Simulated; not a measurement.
# Charge state +1 of P_Sr in SrO (Fm-3m), part 2 of 2

One charge state (+1) of a substitutional impurity in SrO (Fm-3m), run in a cell of 54 host atoms with 1 Sr taken out and 1 P put in.

Plane-wave PAW DFT, r2SCAN; relaxation and single points of a defect supercell at fixed charge in a uniform background.

So far. Step 2 (Relaxation, r2SCAN): Among the atoms that came to bonding distance: O36–P27 1.67 Å (from 2.58); O48–P27 1.67 Å (from 2.58); O52–P27 1.67 Å (from 2.58).

## (3) Levels and charges at this geometry

Level of this step: plane-wave PAW DFT, r2SCAN; single point of a charged defect supercell on the structure relaxed with r2SCAN; PAW set soft_1.

Defect states can disperse in a cell of this size, so the energy is taken again at a 2×2×2 shifted mesh, on the relaxed structure. This run also reports how far each state near the gap is spread.

The sampling is now a 2×2×2 shifted mesh.

qp1.point/input.yaml

```yaml
crystal:
  checkpoint: "../qp1.relax.run"
  host: checkpoint
total_charge: 1
basis:
  ecutwfc: 500
  xc_grid: 2
hamiltonian:
  xc: r2scan
  pseudopotentials: { kind: paw, paw: { folder: soft_1 } }
kpoints:
  mp_grid: { grid: [2, 2, 2], shift: [0.5, 0.5, 0.5] }
scf:
  occupations: { method: fermi_dirac, width: 0.01 }
  max_iter: 80
output:
  forces: true
  eigenvalues: true
  charged_corrections:
    epsilon: 3.86
    static_epsilon: 21.43
    defect_position: [0.5, 0.5, 0.5]
  eigenstates: { localisation: true }
  populations: true
  band_densities: [{ bands: [v1, v1] }, { bands: [c1, c1] }]
  write_density: true
  write_potential: true
  volumetric_format: npy
checkpoint:
  read: "../qp1.relax.run"
  write: "../qp1.point.run"
  compress: false
  write_wavefunctions: false
  write_every: 100000
```

Launch:

```bash
dft run input.yaml --threads 4 --pin off --max-ram 15073MiB --backend cpu --events-out ev --progress --plain --runs-dir out
```

Numbers of over 12 decimals in the logs are rounded to 6 here.

Output:

```text
[...]
Warning: at least one further symmetry operation maps every atom of the structure, as the run holds it, onto an atom to within 2.25e-5 (fractional), and is not used: no operation is sought that the atoms, as the run holds them, miss by more than 2.00e-5, [...]
crystal.checkpoint: the structure is that of <dir>, a `relax` run, at its step 11: its result, under r2scan at a charge of 1 e; 54 atoms read, 0 with a starting moment; crystal.structure_sha256 for this input is
[...]
Crystal: 54 atoms, lattice volume = 927.516 Å³
Basis set: ecut = 500 eV, 23505 PW (Γ), exchange–correlation on 160×160×160 points (8 copies of the dense FFT grid, shifted against one another)
Bands: 267, of which v1, the nominal top of the filled ones, is band 213 counted from 1 (212 counted from 0)
Symmetry: 1 space group operations
[...]
k-points: 4 of 8 (time reversal used)
[...]
Stability of the state it starts from, as read at its close in the unpolarized treatment: not read negative (Ritz values of 1 − χ₀K, real part plus size of imaginary part, from 1.1 to 2.1, by its mixing steps under no symmetry)
[...]
SCF iter   6: F=-108640.680438 eV  HF=-108640.680438 eV  |F-HF|=2.35e-8  |Δ(HF+E_count)|=   1.18e-7  Δρ=2.61e-6  dr2=4.61e-8  dr2_τ=7.21e-9  ethr=2.35e-11  ⟨swp⟩=18.8  Hψ=12298  notcnv=0
SCF 1 converged in 6 iterations: F = -108640.680438 eV  dr2 = 4.61e-8
[...]
SCF converged after 6 iterations
Free energy (F): -108640.680438 eV
[...]
Internal energy: -108640.680438 eV  (E = F + TS)
E sigma→0 (E₀):  -108640.680438 eV
Fermi energy:    10.044519 eV
[...]
--- Forces (eV/Å), atoms counted from 1 ---
  atom   1  Sr     0.00054072     0.00019679     0.00022555
  atom   2  O      0.00096545     0.00161433     0.00154700
  [... 6 atoms left out ...]
  atom   9  Sr     0.00254471    -0.00201445    -0.00198957
  [... 11 atoms left out ...]
  atom  21  Sr    -0.00153480     0.00241256    -0.00195159
  [... 3 atoms left out ...]
  atom  25  Sr    -0.00207161    -0.00211698     0.00322684
  [... 1 atom left out ...]
  atom  27  P     -0.03839955    -0.03829346    -0.03872213
  [... 2 atoms left out ...]
  atom  30  O     -0.00131530    -0.00160659    -0.01391706
  [... 3 atoms left out ...]
  atom  34  O     -0.00145950    -0.01487639    -0.00156781
  [... 1 atom left out ...]
  atom  36  O      0.03733570     0.01533491     0.01521104
  [... 9 atoms left out ...]
  atom  46  O     -0.01469733    -0.00106863    -0.00163517
  [... 1 atom left out ...]
  atom  48  O      0.01487087     0.03718557     0.01528284
  [... 3 atoms left out ...]
  atom  52  O      0.01500379     0.01492144     0.03788268
  [... 2 atoms left out ...]
  max |Σ_I F_I| component: 7.10e-3 eV/Å
--- Charged-cell corrections in eV (Makov–Payne, q = +1.000 e, ε = 3.860 of the electrons, 21.430 with the ions) ---
[...]
E_corr1          = +0.552417  (monopole, q²α_M/2εL)
  F Makov-Payne    = n/a  (the rows are of the electrons' constant alone; dft place-levels tells what screens the charge)
[...]
--- Band table (eV) ---
[...]
[... further k-points left out ...]
--- Löwdin populations: 54 sites ---
  site symbol       q [e]
     0     Sr      8.3298
     1      O      7.3708
  [... 6 atoms left out ...]
     8     Sr      8.3280
  [... 11 atoms left out ...]
    20     Sr      8.3280
  [... 3 atoms left out ...]
    24     Sr      8.3280
  [... 1 atom left out ...]
    26      P      3.8522
  [... 2 atoms left out ...]
    29      O      7.3742
  [... 3 atoms left out ...]
    33      O      7.3742
  [... 1 atom left out ...]
    35      O      7.0249
  [... 9 atoms left out ...]
    45      O      7.3742
  [... 1 atom left out ...]
    47      O      7.0249
  [... 3 atoms left out ...]
    51      O      7.0249
  [... 2 atoms left out ...]
  spilling = 0.017941 (of n_electrons = 426.000000)
--- Band densities, each state counted as filled ---
  window                                       electrons  max residual (eV)  cut levels
  bands: [v1, v1]                               2.000000             4.4e-9           0
  bands: [c1, c1]                               2.000000             3.3e-4           0
```

It took 2.3 min on 4 threads of Arm Neoverse V1, shared host; peak memory 5.6 GiB.

Reading the cycles: dr2 is the Hartree energy of the density residual (eV), the measure of convergence; HF is the Harris–Foulkes estimate of the energy, which meets the free energy F at convergence.

Under r2SCAN at a 2×2×2 shifted mesh the largest force component on this structure is 0.04 eV/Å.

States next to the filling edge at the first k-point, on the run's own zero (eigenstates.tsv). The participation number counts the atoms that a state is spread over, of 54; bands count from 0.

```
spin  band  energy (eV)  occupation  participation  largest share on  share
both   207        7.265        2.00           15.8               O30   0.12
both   208        7.308        2.00           15.3               O28   0.12
both   209        7.308        2.00           15.3               O28   0.12
both   210        7.375        2.00            4.1               O34   0.44
both   211        7.375        2.00            4.1               O46   0.40
both   212        8.530        2.00            5.4               P27   0.37
both   213       11.739        0.00           45.5              Sr49   0.04
both   214       11.752        0.00           46.0              Sr17   0.03
both   215       11.752        0.00           46.0              Sr49   0.03
both   216       11.931        0.00           44.2              Sr49   0.04
both   217       12.222        0.00           46.1              Sr17   0.03
```

Under r2SCAN at the first k-point of a 2×2×2 shifted mesh, the highest filled state is spread over 5 of 54 atoms, and the lowest empty one, 3.21 eV above it, is spread over 45 of 54 atoms.

Löwdin populations of the atoms near the centre, and their excess over far atoms of the same element, which can also hold differences between inequivalent host sites (the log counts sites from 0):

```
atom  distance from the centre (Å)  electrons  excess
 P27                          0.61      3.852       -
 O48                          2.01      7.025  -0.345
 O52                          2.01      7.025  -0.345
 O36                          2.01      7.025  -0.345
 O46                          2.88      7.374   0.005
 O30                          2.88      7.374   0.005
 O34                          2.88      7.374   0.005
Sr21                          3.49      8.328   0.001
```

Smooth density of the highest filled band in the ac plane at fractional y = 0.500, through the centre, with atoms of Sr and P within 0.45 Å of it.

Ten steps, logarithmic in the rise over the least value, from '_' (0.00 Å⁻³) to '@' (0.45 Å⁻³), each cell a mean:
```
______________________________________________________________
______________________________________________________________
______________________________________________________________
______________________________________________________________
______________________________....____________________________
______________________________________________________________
______________________________________________________________
____________________________________....______________________
______________________..::::..________....____________________
____________________..--==****==....____....__________________
____________________..--++##%%%%==....________________________
______________________::==##@@@@%%++::__________....__________
______________________..--++##@@@@%%**::__________..__________
________________________..::++**##%%**==______________________
____________________________::--==++==--..____________________
________________________________..::::..______________________
______________________________________________________________
______________________________________________________________
______________________________________________________________
______________________________________________________________
______________________________________________________________
______________________________________________________________
______________________________________________________________
______________________________________________________________
```
Columns run along a (10.9 Å), rows up along c (10.9 Å). Atoms in or near the plane, at fractional coordinates: Sr at (0.17, 0.17), Sr at (0.18, 0.50), Sr at (0.17, 0.83), Sr at (0.50, 0.18), P at (0.52, 0.52), Sr at (0.50, 0.84), Sr at (0.83, 0.17), Sr at (0.84, 0.50), Sr at (0.84, 0.84).

Smooth density of the lowest empty band in the ac plane at fractional y = 0.500, through the centre, with atoms of Sr and P within 0.45 Å of it.

Ten steps, logarithmic in the rise over the least value, from '_' (0.16 × 1e-3 Å⁻³) to '@' (5.43 × 1e-3 Å⁻³), each cell a mean:
```
####%%%%%%######%%%%%%%%%%%%######%%%%%%%%%%%%%%%%%%%%%%%%%%##
%%%%%%@@@@%%%%##%%%%%%%%%%%%##**##%%%%%%%%%%@@@@@@@@%%%%%%%%%%
%%%%@@@@@@@@@@%%%%%%%%%%%%@@##--**%%%%%%%%%%@@@@%%%%@@@@%%%%%%
%%%%@@@@##++%%@@%%%%##%%%%@@%%++==%%@@%%%%%%%%@@%%====%%@@%%%%
####%%%%%%##%%@@%%########%%@@@@%%@@@@%%%%##%%%%@@@@**##@@%%%%
########%%@@@@@@%%##******####%%%%@@@@%%%%####%%%%@@@@@@@@@@%%
%%########%%@@@@##**++++++++++++++**############%%%%%%@@@@%%%%
%%##########%%%%##**==========----==++**######%%####%%%%%%%%%%
%%%%%%############**==------====++++====++**##%%%%%%%%%%%%%%%%
%%%%@@%%%%%%%%####**++--::----++**##**====++##%%@@@@%%%%%%%%%%
%%%%@@@@%%%%@@%%##**++--::--==--==####**====**%%@@%%%%%%%%%%%%
##%%%%@@%%::++**##****==::..==++==--****==--++##@@%%__++**####
######%%%%%%++##%%%%##**==....==++==========++##%%@@%%****####
######%%%%@@%%%%@@@@%%%%##++::__::--------==++**##%%@@@@%%%%%%
%%%%%%%%%%%%%%##%%%%@@%%%%##++--::::::::--==++**####%%%%%%%%%%
%%%%%%%%%%##########%%%%@@%%##**++==========++**######%%%%%%%%
%%%%%%%%%%%%##########%%%%@@%%##**********++++**##%%%%%%%%%%%%
%%%%@@@@@@%%%%%%########%%@@@@##############%%%%%%@@%%%%%%##%%
%%%%@@@@%%%%@@%%%%######%%%%##==##%%%%####%%@@@@@@%%@@%%%%####
##%%@@@@**..##@@%%%%####%%@@%%--++%%%%%%####%%@@@@++**@@@@%%##
##%%%%@@@@##**@@@@%%%%%%%%%%%%%%%%%%%%########%%%%####@@@@%%%%
%%%%%%%%@@@@@@@@@@%%%%%%%%%%%%%%@@@@@@%%########%%%%@@@@@@%%%%
##%%%%%%%%%%%%%%%%%%%%%%%%######%%@@@@%%##########%%%%%%%%%%##
####%%%%######%%%%%%%%%%%%%%######%%%%%%%%%%########%%%%%%####
```
Columns run along a (10.9 Å), rows up along c (10.9 Å). Atoms in or near the plane, at fractional coordinates: Sr at (0.17, 0.17), Sr at (0.18, 0.50), Sr at (0.17, 0.83), Sr at (0.50, 0.18), P at (0.52, 0.52), Sr at (0.50, 0.84), Sr at (0.83, 0.17), Sr at (0.84, 0.50), Sr at (0.84, 0.84).

Electrostatic potential energy in the ac plane at fractional y = 0.500, through the centre, with atoms of Sr and P within 0.45 Å of it. With pseudopotentials it is smooth inside the atoms' cores, unlike the true potential.

Values in eV, 13 rows by 16 columns, each cell a mean:
```
   9    3    3    9   11   10    3   -6    3   10   11    7    0    3   10   11
   7  -23  -90  -32    7   10   -3  -92  -88   -4   10    4  -55  -94  -15    9
  10   -3  -85  -91   -4    9    7  -31  -91  -24    7    9  -17  -98  -58    4
  11   10    4   -5    3   10   11    9    3    3    8   11    9    2   -1    6
  10    7    7    9   11   12   10    4    5   10   11    9    6    7   10   11
   9   -8  -55  -21    8   12   10  -16  -34   -9    9    6  -27  -56   -5   10
   9   -2  -94 -116  -11   10   12    4  -25  -26    5    9  -24 -123  -76    2
  10   10   -2  -25   -5    8   12   12   10    5    9   11    8  -10  -20    2
  10   10   10    9    9    9    9    9   11   12   12   10    9    9    9   10
   8   -6  -18    3   11   10   -2  -35  -13    9   10    4  -15   -9    8   11
   8  -22 -124  -72    3   10    0  -93 -121  -14    8    4  -67 -123  -27    8
  11    6  -36  -59   -4   10   10   -6  -43  -13    7   10   -5  -59  -34    5
  11   11    9    6    7   10   10   10    8    8   10   11   10    7    6    9
```
Columns run along a (10.9 Å; values clipped at the 3rd and 97th percentile), rows up along c (10.9 Å). Atoms in or near the plane, at fractional coordinates: Sr at (0.17, 0.17), Sr at (0.18, 0.50), Sr at (0.17, 0.83), Sr at (0.50, 0.18), P at (0.52, 0.52), Sr at (0.50, 0.84), Sr at (0.83, 0.17), Sr at (0.84, 0.50), Sr at (0.84, 0.84).

From the caveats of place-levels on the r2SCAN run of this state at a 2×2×2 shifted mesh, each cut to its opening words:

- charge +1: it parts from the run at its places by a charge that spreads by about 3.1 Å along one vector (1.5 Å or more is wide), by its potential at epsilon 3.86, taken [...]
- charge +1: its alignment with the host at atomic sites is doubtful: the cell is too small to show whether the defect's potential has decayed: take a larger one

## (4) Outcome

```yaml
charge: +1
total_moment: none, the run has no spin polarisation
energy_gained_in_the_first_finished_relaxation_of_this_state_as_set_up: 4.86 eV, from the randomly displaced start
largest_displacement_from_the_ideal_sites: 0.63 Å
neighbours_of_p27: O 1.67, O 1.67, O 1.67, O 3.27, O 3.27, O 3.27, Sr 3.31, Sr 3.31, Sr 3.31 Å
move_of_p27_off_its_site: 0.61 Å
highest_filled_state_at_the_first_k_point: spread over 5 of 54 atoms
lowest_empty_state_at_the_first_k_point: 3.21 eV above it, spread over 45 of 54 atoms
```

What this shows: At charge +1 the cell relaxes by 4.86 eV from its start (a figure that depends in part on that start) in its first finished relaxation; after the last one (r2SCAN) atoms stand up to 0.63 Å from the ideal sites; at the first k-point the highest filled state is spread over 5 of 54 atoms and the lowest empty one lies 3.21 eV above it. place-levels (r2SCAN) holds charge +1 at 0 μB, and puts (+2/+1) at 1.12 eV and (+1/0) at 3.57 eV (no change of the lowest state) above the valence top, with a gap of 3.80 eV. The energy fell by 4.860 eV from the randomly displaced start; against the sites as typed, O52 ends farthest off, by 0.63 Å, once the mean shift is taken out. P27 ends 0.61 Å from where it was put, so the defect's name tells the start alone. Against a neutral run at the same places, place-levels reads the difference in charge as wide (3.15 Å where it is widest against the cell, wide from 1.55 Å); the carrier so read can be that of either run. What this leaves open: r2SCAN makes the gap too small and tends to spread out bound carriers.

[Logs are printed without paths, hosts, clocks, repeated set-up lines and the standing remarks that a program may print on its own settings, such as how far it seeks lower states.]

[Hosts, paths, dates, database ids (printed as entryN), source tags and the programs' standing remarks are cut or masked in the printed files.]

[A defect's name tells the site on which it was built; relaxed atoms can leave that site.]

[For some hosts the program warned that the k-mesh of the response run may be too coarse for force constants and the static dielectric constant; such warnings are not shown here.]
